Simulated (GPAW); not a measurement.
# F K ELNES/XANES of KCrF3 (P4/mmm) from DFT

Aim: the dependence of the F K near-edge features of KCrF3 (P4/mmm) on volume.

Program: GPAW 26.7.0. Level of theory: X-ray absorption from dipole matrix elements to empty bands, plane-wave PAW LDA. Results are calculated unless marked as measured.

This is a report of a sequence of runs, with most program output left out.

**1. The structure**

It takes space group P4/mmm (No. 123, tetragonal). The conventional cell has a = 4.094 Å, b = 4.094 Å, c = 4.601 Å, α = 90.00°, β = 90.00°, γ = 90.00°. Nearest to Cr lie 6 F at 2.05 to 2.30 Å. Nearest to K lie 12 F at 2.89 to 3.08 Å. F has 2 Cr at 2.05 Å and 4 K at 3.08 Å nearest. Nearest to F lie 2 Cr at 2.30 Å and 4 K at 2.89 Å. Farther neighbours and most contacts between anions are not listed.

Structure file:

```xyz
5
Lattice="4.0936 0.0000 0.0000 0.0000 4.0936 0.0000 0.0000 0.0000 4.6006" Properties=species:S:1:pos:R:3 pbc="T T T"
Cr    0.0000    0.0000    0.0000
K     2.0468    2.0468    2.3003
F     2.0468    0.0000    0.0000
F     0.0000    2.0468    0.0000
F     0.0000    0.0000    2.3003
```

**2. The field without a hole**

The ground state comes first: it tells whether the system has a gap, which decides how the excited electron is treated.

The input, scf.py:

```python
import numpy as np
from ase import Atoms
from ase.parallel import parprint, paropen
from gpaw import GPAW, PW, FermiDirac, Mixer, MixerDif, setup_paths
from gpaw.test import gen
setup_paths.insert(0, '.')
gen('F', name='nch1s', xcname='LDA', corehole=(1, 0, 0), write_xml=True)
from gpaw.mpi import world
world.barrier()

atoms = Atoms('CrKF3',
    cell=[[4.09361, 0, 0],
     [0, 4.09361, 0],
     [0, 0, 4.600637]],
    scaled_positions=[[0, 0, 0],
     [0.5, 0.5, 0.5],
     [0.5, 0, 0],
     [0, 0.5, 0],
     [0, 0, 0.5]],
    magmoms=[3.0, 0.0, 0.0, 0.0, 0.0],
    pbc=True)
atoms.calc = calc = GPAW(legacy_gpaw=True, mode=PW(500), xc='LDA', setups={2: 'nch1s'},
    kpts={'size': (5, 5, 5), 'gamma': True}, occupations=FermiDirac(0.05),
    charge=0, mixer=MixerDif(0.05, 8, 50), maxiter=150,
    convergence={'density': 0.0001}, txt='scf.txt')
energy = atoms.get_potential_energy() + calc.get_reference_energy()
ef = calc.get_fermi_level()
out = dict(energy=energy, fermi=ef, forces=atoms.get_forces().tolist(), magmoms=atoms.get_magnetic_moments().tolist())
parprint(f'all-electron energy {energy:.4f} eV, Fermi level {ef:.4f} eV')
ev = np.array([[calc.get_eigenvalues(k, s) for k in range(len(calc.get_ibz_k_points()))] for s in range(calc.get_number_of_spins())])
out['homo'], out['lumo'], out['counts'] = ev[ev < ef].max(), ev[ev > ef].min(), sorted(set((ev < ef).sum((0, 2)).tolist()))
out['filled'] = (ev[:, 0] < ef).sum(1).tolist()
import json
with paropen('out.json', 'w') as f:
    json.dump(out, f)
```

Run with:

```bash
$ OMP_NUM_THREADS=1 mpirun -n 2 gpaw python scf.py
```

The job ended after 40 s (2 MPI ranks of Arm Neoverse V2, shared host; peak memory 0.25 GiB).

The mesh shows no gap, so the system is treated as a metal and the core electron is put at the Fermi level (neutral cell).

Site moments (μB): 3.49, 0.00, 0.02, 0.02, 0.02.

**3. Reference energy of the supercell**

The photon energy needs a difference of total energies, so the cell and mesh of the coming hole run are first run without a hole.

scf.py, as its differences from that of step 2:

```diff
@@ -10,15 +10,20 @@
 
-atoms = Atoms('CrKF3',
-    cell=[[4.09361, 0, 0],
-     [0, 4.09361, 0],
-     [0, 0, 4.600637]],
+atoms = Atoms('Cr2K2F6',
+    cell=[[-4.09361, 4.09361, 0],
+     [-4.09361, -4.09361, 0],
+     [4.09361, 0, 4.600637]],
     scaled_positions=[[0, 0, 0],
-     [0.5, 0.5, 0.5],
-     [0.5, 0, 0],
-     [0, 0.5, 0],
-     [0, 0, 0.5]],
-    magmoms=[3.0, 0.0, 0.0, 0.0, 0.0],
+     [0.5, 0.5, 0],
+     [0.25, 0.75, 0.5],
+     [0.75, 0.25, 0.5],
+     [0.75, 0.75, 0],
+     [0.25, 0.25, 0],
+     [0.25, 0.75, 0],
+     [0.75, 0.25, 0],
+     [0.25, 0.25, 0.5],
+     [0.75, 0.75, 0.5]],
+    magmoms=[3.0, 3.0, 0.0, 0.0, 0.0, 0.0, 0.0, 0.0, 0.0, 0.0],
     pbc=True)
-atoms.calc = calc = GPAW(legacy_gpaw=True, mode=PW(500), xc='LDA', setups={2: 'nch1s'},
-    kpts={'size': (5, 5, 5), 'gamma': True}, occupations=FermiDirac(0.05),
+atoms.calc = calc = GPAW(legacy_gpaw=True, mode=PW(500), xc='LDA', setups={4: 'nch1s'},
+    kpts={'size': (4, 4, 4), 'gamma': True}, occupations=FermiDirac(0.1),
     charge=0, mixer=MixerDif(0.05, 8, 50), maxiter=150,
```

The job ended after 2.4 min (2 MPI ranks; peak memory 0.38 GiB; 4.9 min of CPU time).

Reference energy: -105988.948 eV with the cores included.

**4. Spectrum with XCH, F atom 3**

The holes are 5.8 Å apart. In GPAW the data set carries the hole's charge, so charge=0 means a charged cell and charge=-1 a neutral one. The excited electron is kept in the cell, where it fills the lowest empty states and screens the hole. After the field has converged, empty bands are computed with the density fixed and the dipole matrix elements are summed.

The absorber has 2 Cr at 2.05 Å (linear, site symmetry mmm).

The input, xas.py:

```python
import numpy as np
from ase import Atoms
from ase.parallel import parprint, paropen
from gpaw import GPAW, PW, FermiDirac, Mixer, MixerDif, setup_paths
from gpaw.test import gen
setup_paths.insert(0, '.')
gen('F', name='fch1s', xcname='LDA', corehole=(1, 0, 1), write_xml=True)
from gpaw.mpi import world
world.barrier()

atoms = Atoms('Cr2K2F6',
    cell=[[-4.09361, 4.09361, 0],
     [-4.09361, -4.09361, 0],
     [4.09361, 0, 4.600637]],
    scaled_positions=[[0, 0, 0],
     [0.5, 0.5, 0],
     [0.25, 0.75, 0.5],
     [0.75, 0.25, 0.5],
     [0.75, 0.75, 0],
     [0.25, 0.25, 0],
     [0.25, 0.75, 0],
     [0.75, 0.25, 0],
     [0.25, 0.25, 0.5],
     [0.75, 0.75, 0.5]],
    magmoms=[3.0, 3.0, 0.0, 0.0, 0.0, 0.0, 0.0, 0.0, 0.0, 0.0],
    pbc=True)
atoms.calc = calc = GPAW(legacy_gpaw=True, mode=PW(500), xc='LDA', setups={4: 'fch1s'},
    kpts={'size': (4, 4, 4), 'gamma': True}, occupations=FermiDirac(0.1),
    charge=-1, mixer=MixerDif(0.05, 8, 50), maxiter=150,
    convergence={'density': 0.0001}, txt='scf.txt')
energy = atoms.get_potential_energy() + calc.get_reference_energy()
ef = calc.get_fermi_level()
out = dict(energy=energy, fermi=ef, forces=atoms.get_forces().tolist(), magmoms=atoms.get_magnetic_moments().tolist())
parprint(f'all-electron energy {energy:.4f} eV, Fermi level {ef:.4f} eV')
ev = np.array([[calc.get_eigenvalues(k, s) for k in range(len(calc.get_ibz_k_points()))] for s in range(calc.get_number_of_spins())])
out['homo'], out['lumo'], out['counts'] = ev[ev < ef].max(), ev[ev > ef].min(), sorted(set((ev < ef).sum((0, 2)).tolist()))
out['filled'] = (ev[:, 0] < ef).sum(1).tolist()

from ase.units import Ha
from gpaw.xas import dipole_matrix_elements
nb = int(calc.get_number_of_electrons() / 2) + 105
top, nb = nb, nb + 8 + nb // 12
nscf = calc.fixed_density(kpts={'size': (5, 5, 5), 'gamma': True}, nbands=nb,
    convergence={'bands': top, 'eigenstates': 1e-5}, maxiter=60, txt='nscf.txt')
cell = atoms.cell.array
ops = [cell.T @ U.T @ np.linalg.inv(cell.T) for U in nscf.wfs.kd.symmetry.op_scc]
E = np.arange(-6, 34, 0.1)
fwhm = np.interp(E, [4, 25], [0.9, 3.5])
Y, X, zero, highest = 0, 0, 1e9, 1e9
for spin in range(nscf.get_number_of_spins()):
    wfs = nscf.wfs
    A = dipole_matrix_elements(wfs.setups[4])
    eps = np.zeros((wfs.kd.nibzkpts, nb))
    d = np.zeros((3, A.shape[1], wfs.kd.nibzkpts, nb), complex)
    for kpt in wfs.kpt_u:
        if kpt.s == spin and 4 in kpt.P_ani:
            eps[kpt.k] = kpt.eps_n * Ha
            d[:, :, kpt.k] = (kpt.weight * wfs.nspins / 2) ** 0.5 * np.inner(A, kpt.P_ani[4])
    world.sum(eps)
    world.sum(d)
    T = np.einsum('amkn,bmkn->abkn', d, d.conj()).real
    T = sum(np.einsum('ai,ijkn,bj->abkn', R, T, R) for R in ops) / len(ops)
    empty = eps > ef
    zero, highest = min(zero, eps[empty].min()), min(highest, eps[:, top - 1].min())
    lines = [(eps, T, empty)] if spin == 0 else lines + [(eps, T, empty)]
for eps, T, empty in lines:
    f = np.einsum('aakn->akn', T).reshape(3, -1)
    x = eps.ravel() - zero
    w = np.interp(x, E, fwhm) / 2.35482
    g = np.exp(-0.5 * ((E[:, None] - x) / w) ** 2) / (w * (2 * np.pi) ** 0.5)
    Y = Y + (f * empty.ravel()) @ g.T
    X = X + (f * ~empty.ravel()) @ g.T
out.update(E=E.round(2).tolist(), xas=Y.tolist(), xes=X.tolist(), zero=zero, valid=highest - zero, nk=len(eps), nb=nb)
for i in range(0, len(E), 10):
    parprint(f'{E[i]:7.2f}', *(f'{v:10.3e}' for v in Y[:, i]))
import json
with paropen('out.json', 'w') as f:
    json.dump(out, f)
```

Run with:

```bash
$ OMP_NUM_THREADS=1 mpirun -n 2 gpaw python xas.py
```

The job ended after 7.3 min (2 MPI ranks; peak memory 0.73 GiB; 15 min of CPU time).

The F K spectrum, F atom 3, excited-electron core hole (neutral cell) (energy from the lowest empty level; intensity scaled to a mean of 1 over the first 20 eV; polarised curves are means over the symmetry-equivalent atoms):

```
E (eV)  isotropic  ε ⊥ c  ε ∥ c
  -2.0       0.00   0.00   0.00
  -1.0       0.00   0.01   0.00
   0.0       0.34   0.49   0.05
   1.0       0.97   0.85   1.22
   2.0       1.13   1.12   1.16
   3.0       1.80   2.07   1.25
   4.0       1.95   1.96   1.94
   5.0       1.09   1.02   1.23
   6.0       1.13   1.31   0.77
   7.0       1.40   1.69   0.81
   8.0       1.09   1.29   0.70
   9.0       0.77   0.99   0.32
  10.0       0.63   0.86   0.19
  11.0       0.46   0.56   0.25
  12.0       0.49   0.49   0.48
  13.0       0.80   0.64   1.12
  14.0       1.12   0.88   1.60
  15.0       1.23   1.15   1.39
  16.0       1.12   1.14   1.07
  17.0       0.85   0.84   0.88
  18.0       0.66   0.59   0.80
  19.0       0.63   0.49   0.92
  20.0       0.73   0.52   1.14
  21.0       0.88   0.67   1.31
  22.0       1.04   0.88   1.38
  23.0       1.12   1.01   1.34
  24.0       1.08   1.03   1.18
  25.0       1.00   1.02   0.97
  26.0       1.01   1.09   0.84
  27.0       1.14   1.30   0.82
  28.0       1.35   1.58   0.90
  29.0       1.50   1.73   1.04
  30.0       1.45   1.60   1.15
```

Main maxima below 24 eV (height): 1.5 eV (1.31), 3.6 eV (2.14), 7.1 eV (1.40), 15.0 eV (1.23) and 23.1 eV (1.12). A K edge sees empty p states; the first features are F p mixed into the empty d states of the Cr neighbours, and the broad ones above probably into the cations' higher empty bands.

The total-energy difference is 680.00 eV. The functional leaves an error in such absolute values: in the free atom LDA prices this hole 4.7 eV below PBE (computed apart), and PBE is itself good to a few eV.

**5. Supercell without a hole, the energy reference**

The cell changes for the next run, so it gets a reference energy of its own.

The cell differs from the one that the last finished run ended in (a 5.789 → 5.610 Å, b 5.789 → 5.610 Å, c 6.158 → 5.968 Å).

scf.py, as its differences from that of step 3:

```diff
@@ -11,5 +11,5 @@
 atoms = Atoms('Cr2K2F6',
-    cell=[[-4.09361, 4.09361, 0],
-     [-4.09361, -4.09361, 0],
-     [4.09361, 0, 4.600637]],
+    cell=[[-3.9669214, 3.9669214, 0],
+     [-3.9669214, -3.9669214, 0],
+     [3.9669214, 0, 4.45825698]],
     scaled_positions=[[0, 0, 0],
```

Run with:

```bash
$ OMP_NUM_THREADS=1 mpirun -n 2 gpaw python scf.py
```

Run time: 2 min. Hardware: 2 MPI ranks; peak memory 0.39 GiB; 4 min of CPU time.

Reference energy: -105989.465 eV with the cores included.

**6. Spectrum with XCH, F atom 3**

Shorter bonds are expected to push antibonding states and scattering resonances up, and longer ones down; the cell is scaled to test that.

Changed against the first core-hole run: volume scale from 1 to 0.91.

xas.py, as its differences from that of step 4:

```diff
@@ -11,5 +11,5 @@
 atoms = Atoms('Cr2K2F6',
-    cell=[[-4.09361, 4.09361, 0],
-     [-4.09361, -4.09361, 0],
-     [4.09361, 0, 4.600637]],
+    cell=[[-3.9669214, 3.9669214, 0],
+     [-3.9669214, -3.9669214, 0],
+     [3.9669214, 0, 4.45825698]],
     scaled_positions=[[0, 0, 0],
@@ -40,3 +40,3 @@
 from gpaw.xas import dipole_matrix_elements
-nb = int(calc.get_number_of_electrons() / 2) + 105
+nb = int(calc.get_number_of_electrons() / 2) + 96
 top, nb = nb, nb + 8 + nb // 12
```

Run with:

```bash
$ OMP_NUM_THREADS=1 mpirun -n 2 gpaw python xas.py
```

Run time: 7 min. Hardware: 2 MPI ranks; peak memory 0.73 GiB.

```
E (eV)  first run  this run
  -2.0       0.00      0.00
  -1.0       0.00      0.00
   0.0       0.34      0.39
   1.0       0.97      1.43
   2.0       1.13      0.92
   3.0       1.80      1.96
   4.0       1.95      1.89
   5.0       1.09      0.86
   6.0       1.13      0.98
   7.0       1.40      1.47
   8.0       1.09      1.29
   9.0       0.77      0.90
  10.0       0.63      0.68
  11.0       0.46      0.47
  12.0       0.49      0.43
  13.0       0.80      0.65
  14.0       1.12      0.95
  15.0       1.23      1.10
  16.0       1.12      1.11
  17.0       0.85      0.97
  18.0       0.66      0.74
  19.0       0.63      0.60
  20.0       0.73      0.61
  21.0       0.88      0.71
  22.0       1.04      0.85
  23.0       1.12      1.00
  24.0       1.08      1.06
  25.0       1.00      1.03
  26.0       1.01      0.96
  27.0       1.14      0.93
  28.0       1.35      1.01
  29.0       1.50      1.20
```

Against the first run the r.m.s. difference is 14 %. The highest intensity below 16 eV goes from 3.6 eV (2.14) to 3.5 eV (2.20).

The photon energy of the zero moves by +0.72 eV.

**7. Reference energy of the supercell**

The cell differs from the one that the last finished run ended in (a 5.610 → 5.958 Å, b 5.610 → 5.958 Å, c 5.968 → 6.338 Å).

scf.py, as its differences from that of step 5:

```diff
@@ -11,5 +11,5 @@
 atoms = Atoms('Cr2K2F6',
-    cell=[[-3.9669214, 3.9669214, 0],
-     [-3.9669214, -3.9669214, 0],
-     [3.9669214, 0, 4.45825698]],
+    cell=[[-4.21290789, 4.21290789, 0],
+     [-4.21290789, -4.21290789, 0],
+     [4.21290789, 0, 4.73471091]],
     scaled_positions=[[0, 0, 0],
```

Run with:

```bash
$ OMP_NUM_THREADS=1 mpirun -n 2 gpaw python scf.py
```

Wall time 9.6 min (2 MPI ranks); peak memory 0.04 GiB.

The run was cut off at its time limit.

The time allowed ran out, so this step gives no result.

**8. Spectrum with XCH, F atom 3**

Changed against the first core-hole run: volume scale from 1 to 1.09.

The cell differs from the one that the last finished run ended in (a 5.610 → 5.958 Å, b 5.610 → 5.958 Å, c 5.968 → 6.338 Å).

xas.py, as its differences from that of step 6:

```diff
@@ -11,5 +11,5 @@
 atoms = Atoms('Cr2K2F6',
-    cell=[[-3.9669214, 3.9669214, 0],
-     [-3.9669214, -3.9669214, 0],
-     [3.9669214, 0, 4.45825698]],
+    cell=[[-4.21290789, 4.21290789, 0],
+     [-4.21290789, -4.21290789, 0],
+     [4.21290789, 0, 4.73471091]],
     scaled_positions=[[0, 0, 0],
@@ -40,5 +40,5 @@
 from gpaw.xas import dipole_matrix_elements
-nb = int(calc.get_number_of_electrons() / 2) + 96
+nb = int(calc.get_number_of_electrons() / 2) + 113
 top, nb = nb, nb + 8 + nb // 12
-nscf = calc.fixed_density(kpts={'size': (5, 5, 5), 'gamma': True}, nbands=nb,
+nscf = calc.fixed_density(kpts={'size': (4, 4, 4), 'gamma': True}, nbands=nb,
     convergence={'bands': top, 'eigenstates': 1e-5}, maxiter=60, txt='nscf.txt')
```

Run with:

```bash
$ OMP_NUM_THREADS=1 mpirun -n 2 gpaw python xas.py
```

Elapsed: 11 min, on 2 MPI ranks; peak memory 0.76 GiB.

```
E (eV)  first run  this run
  -2.0       0.00      0.00
  -1.0       0.00      0.00
   0.0       0.34      0.32
   1.0       0.97      0.62
   2.0       1.13      1.34
   3.0       1.80      1.70
   4.0       1.95      1.96
   5.0       1.09      1.27
   6.0       1.13      1.23
   7.0       1.40      1.27
   8.0       1.09      0.92
   9.0       0.77      0.70
  10.0       0.63      0.60
  11.0       0.46      0.46
  12.0       0.49      0.58
  13.0       0.80      0.98
  14.0       1.12      1.28
  15.0       1.23      1.28
  16.0       1.12      1.01
  17.0       0.85      0.74
  18.0       0.66      0.65
  19.0       0.63      0.73
  20.0       0.73      0.89
  21.0       0.88      1.07
  22.0       1.04      1.16
  23.0       1.12      1.14
  24.0       1.08      1.07
  25.0       1.00      1.08
  26.0       1.01      1.24
  27.0       1.14      1.44
  28.0       1.35      1.52
  29.0       1.50      1.39
  30.0       1.45      1.15
```

This run also has another mesh (4×4×4 against 5×5×5), so the 12 % r.m.s. difference can't be laid on the changed setting alone. The highest intensity below 16 eV goes from 3.6 eV (2.14) to 3.8 eV (2.02).

**9. The volumes side by side**

```
volume  nearest distance (Å)  maximum 1 (eV above own zero)  maximum 2 (eV above own zero)  maximum 3 (eV above own zero)
  0.91                 1.983                            3.5                            7.3                           15.6
     1                 2.047                            3.6                            7.1                           15.0
  1.09                 2.106                            3.8                            6.9                           14.5
```

The curves, each from its own zero:

```
E (eV)  V × 0.91  V × 1  V × 1.09
  -2.0      0.00   0.00      0.00
  -1.0      0.00   0.00      0.00
   0.0      0.39   0.34      0.32
   1.0      1.43   0.97      0.62
   2.0      0.92   1.13      1.34
   3.0      1.96   1.80      1.70
   4.0      1.89   1.95      1.96
   5.0      0.86   1.09      1.27
   6.0      0.98   1.13      1.23
   7.0      1.47   1.40      1.27
   8.0      1.29   1.09      0.92
   9.0      0.90   0.77      0.70
  10.0      0.68   0.63      0.60
  11.0      0.47   0.46      0.46
  12.0      0.43   0.49      0.58
  13.0      0.65   0.80      0.98
  14.0      0.95   1.12      1.28
  15.0      1.10   1.23      1.28
  16.0      1.11   1.12      1.01
  17.0      0.97   0.85      0.74
  18.0      0.74   0.66      0.65
  19.0      0.60   0.63      0.73
  20.0      0.61   0.73      0.89
  21.0      0.71   0.88      1.07
  22.0      0.85   1.04      1.16
  23.0      1.00   1.12      1.14
  24.0      1.06   1.08      1.07
  25.0      1.03   1.00      1.08
  26.0      0.96   1.01      1.24
  27.0      0.93   1.14      1.44
  28.0      1.01   1.35      1.52
  29.0      1.20   1.50      1.39
```

**10. Results**

| Quantity | Value |
| --- | --- |
| absorber and edge | F K, atom 3 of the ground-state input (counted from 1) |
| surroundings | 2 Cr at 2.05 Å (linear, site symmetry mmm) |
| highest intensity below 16 eV | 3.6 eV above the zero, height 2.14 |
| photon energy of the zero (spin-polarised hole, raw) | 680.0 eV (LDA puts this hole about 5 eV below PBE, itself good to a few eV) |

**Reading.** From V × 0.91 to V × 1.09 the nearest distance grows by 0.123 Å. Above their own zero, the maxima move from 3.5 to 3.8 eV, from 7.3 to 6.9 eV and from 15.6 to 14.5 eV. The one highest in energy moves most, in the direction that the rule ΔE·R² ≈ constant for scattering resonances gives. The meshes differ between volumes, which adds to the changes. The F K edge of atom 3, with 2 Cr at 2.05 Å (linear, site symmetry mmm), has its highest intensity of the first 16 eV at 3.6 eV above the zero, near 684 eV in photon energy (LDA puts this hole about 5 eV below PBE, itself good to a few eV), 2.1 times the mean level of the first 20 eV (Gaussian full width 0.9 eV up to 4 eV, rising linearly to 3.5 eV at 25 eV). At the F K edge of atom 3 polarisation matters most near 2.8 eV, where the curves differ by 0.9 on this scale. The hole lies in one spin channel, while the script sums the empty states of both and takes the lower zero; where the two channels are split, this blurs and shifts the curve. The unit cell's mesh shows no gap over 0.35 eV. That is right for a metallic compound; for a small-gap or correlated insulator it would be the fault of the functional or of the assumed magnetic order, and the hole would be screened too well. The crystal has 2 inequivalent F sites and not all are shown here, while a measurement adds them all. The spins start ferromagnetically in a simple order, which needn't be the measured one; gap and edge can depend on it. The holes are only 5.8 Å apart, so the shape is probably not converged with cell size; no larger cell was run here. The mesh is coarse (0.27 Å⁻¹ between points), so small maxima may be mesh ripples. The structure is a computed Materials Project entry and may be a hypothetical form.

[Logs are printed without paths, hosts, clocks, repeated set-up lines and the standing remarks that a program may print on its own settings, such as how far it seeks lower states.]

[Hosts, paths, dates, database ids (printed as entryN), source tags and the programs' standing remarks are cut or masked in the printed files.]

[Lists of maxima count a maximum above −3 eV only where it reaches 4 % of the highest in the window and stands out from its surroundings by 2 % of it (1.5 % where it reaches 55 %); shoulders and weaker maxima are passed over, and of the rest the first, up to two pre-edge ones and the few strongest are named.]
